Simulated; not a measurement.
# CdS (Greenockite): spin-orbit coupling beyond the local functionals

Aim: the spin-orbit change of the gap of CdS (Greenockite).

Calculated with an electronic-structure code; density functionals with and without spin-orbit coupling, plane waves, PAW.

**Experimental background.**

- Gap 2.44 eV: direct optical gap from Tauc plot of (alpha h nu)^2; UV-Vis diffuse reflectance, Tauc plot; powder (hydrothermally grown snowflake-like CdS powder, without cocatalyst) (“Electric double layer-mediated polarization field for optimizing photogenerated carrier dynamics and thermodynamics”, 2023, pmc:10275871).

- Gap 2.5809 ± 0.0002 eV: A gap, Gamma7c-Gamma9v, natural isotopic composition; exciton reflectance; bulk crystal (natural CdS) (quoted in “Isotope dependence of band-gap energy”, 2008, arxiv:0807.2152).

- Gap 2.5963 ± 0.0002 eV: B gap, Gamma7c-Gamma7v, natural isotopic composition; exciton reflectance; bulk crystal (natural CdS) (quoted in “Isotope dependence of band-gap energy”, 2008, arxiv:0807.2152).

Report form: the programs' logs are mostly left out.

### 1. Starting point

The structure is hexagonal, space group P6_3mc (No. 186). Conventional cell: a = 4.137 Å, b = 4.137 Å, c = 6.714 Å, α = 90.00°, β = 90.00°, γ = 120.00°. Nearest to Cd lie 4 S at 2.52 to 2.53 Å. S has 4 Cd at 2.52 to 2.53 Å nearest. Farther neighbours and most contacts between anions are not listed.

The cell and positions come from the Crystallography Open Database and are kept as given unless a step says otherwise. The default PAW set here is soft_2. Its files were made with PBE.

### 2. HSE06, 6×6×2 mesh

This step: DFT, HSE06, plane waves, PAW.

input.yaml

```yaml
crystal:
  lattice:
    - [4.137, 0.0, 0.0]
    - [-2.0685, 3.5827470955, 0.0]
    - [0.0, 0.0, 6.7144]
  atoms:
    - { symbol: Cd, position: [0.6666666667, 0.3333333333, 0.0] }
    - { symbol: Cd, position: [0.3333333333, 0.6666666667, 0.5] }
    - { symbol: S, position: [0.6666666667, 0.3333333333, 0.375] }
    - { symbol: S, position: [0.3333333333, 0.6666666667, 0.875] }
kpoints:
  mp_grid: { grid: [6, 6, 2] }
  band_path:
    path:
      - [0.0, 0.0, 0.0]
      - [0.5, 0.0, 0.0]
      - [0.33333333, 0.33333333, 0.0]
      - [0.0, 0.0, 0.5]
      - [0.5, 0.0, 0.5]
      - [0.33333333, 0.33333333, 0.5]
    npoints: 1
hamiltonian:
  xc: hse06
scf:
  occupations: { method: fixed }
  n_extra_bands: 5
output:
  eigenvalues: true
```

Started as:

```console
dft run input.yaml --threads 3 --pin off --max-ram 92160MiB --backend cuda --events-out ev --progress --plain --runs-dir out --devices 1 --max-vram 13GiB
```

It took 19 s on 1 × NVIDIA H100 80GB HBM3 (shared by 6 runs) with 3 threads of AMD EPYC 7R13 (Zen 3), shared host; peak memory 1.3 GiB; 22 s of CPU time.

Numbers from this step:

* gap: 2.245 eV
* valence top at: Γ
* conduction bottom at: Γ
* least direct gap: 2.245 eV
* exact-exchange fraction: 0.25

The gap is direct, at Γ.

### 3. HSE06+SOC, 6×6×2 mesh

The many-body steps leave out spin-orbit coupling, so its effect is taken from a two-component run, with twice the bands.

This step: DFT, HSE06 with spin-orbit coupling, plane waves, PAW.

Edit input.yaml of step 2 so:

```diff
@@ -25,3 +25,6 @@
   occupations: { method: fixed }
-  n_extra_bands: 5
+  n_extra_bands: 10
+magnetization:
+  noncollinear: true
+  spin_orbit: true
 output:
```

Wall time 47 s (1 × NVIDIA H100 80GB HBM3 (shared by 6 runs) with 3 threads); peak memory 1.8 GiB; 83 s of CPU time.

This step gave:

* gap: 2.222 eV
* valence top at: Γ
* conduction bottom at: Γ
* least direct gap: 2.222 eV
* exact-exchange fraction: 0.25

The gap stands −0.02 eV against HSE06.

### 4. Together

Times are wall times on 1 × NVIDIA H100 80GB HBM3 (shared by 6 runs) with 3 threads of AMD EPYC 7R13 (Zen 3), shared host, good to a factor of about two.

| level | gap (eV) | with coupling (eV) | change (eV) | time | with coupling |
| --- | --- | --- | --- | --- | --- |
| HSE06 | 2.24 | 2.22 | −0.02 | 19 s | 47 s |

### 5. What came out

| Property | Result |
| --- | --- |
| HSE06 | 2.24 eV |
| HSE06+SOC | 2.22 eV |

**Reading.** Spin-orbit coupling changes the gap by −0.02 eV and the least direct gap by −0.02 eV. Against experiment, by HSE06+SOC: the direct gap of 2.22 eV lies −0.22 eV from the measured 2.44 eV (direct, 2023); the direct gap of 2.22 eV lies −0.36 eV from the measured 2.5809 ± 0.0002 eV (exciton, quoted 2008); the direct gap of 2.22 eV lies −0.37 eV from the measured 2.5963 ± 0.0002 eV (exciton, quoted 2008). An exciton line or allowed optical edge lies below the quasiparticle gap by the binding energy; a forbidden edge can push the onset above it. The lattice is static and excitons are left out.

[Paths, hosts, dates, memory and timing lines, banners, echoed tables and standing remarks are left out of the program output.]

[Logs are printed without paths, hosts, clocks, repeated set-up lines and the standing remarks that a program may print on its own settings, such as how far it seeks lower states.]

[Runs of the session that timed out or met a known fault of the program may be left out.]

[Cells called generated may have been cut or substituted from an entry of the Crystallography Open Database or the Materials Project.]

[Hosts, paths, dates, database ids (printed as entryN), source tags and the programs' standing remarks are cut or masked in the printed files.]

[A measured exciton line marks the direct gap, and lies below it by the binding energy; an indirect gap isn't to be set against it.]
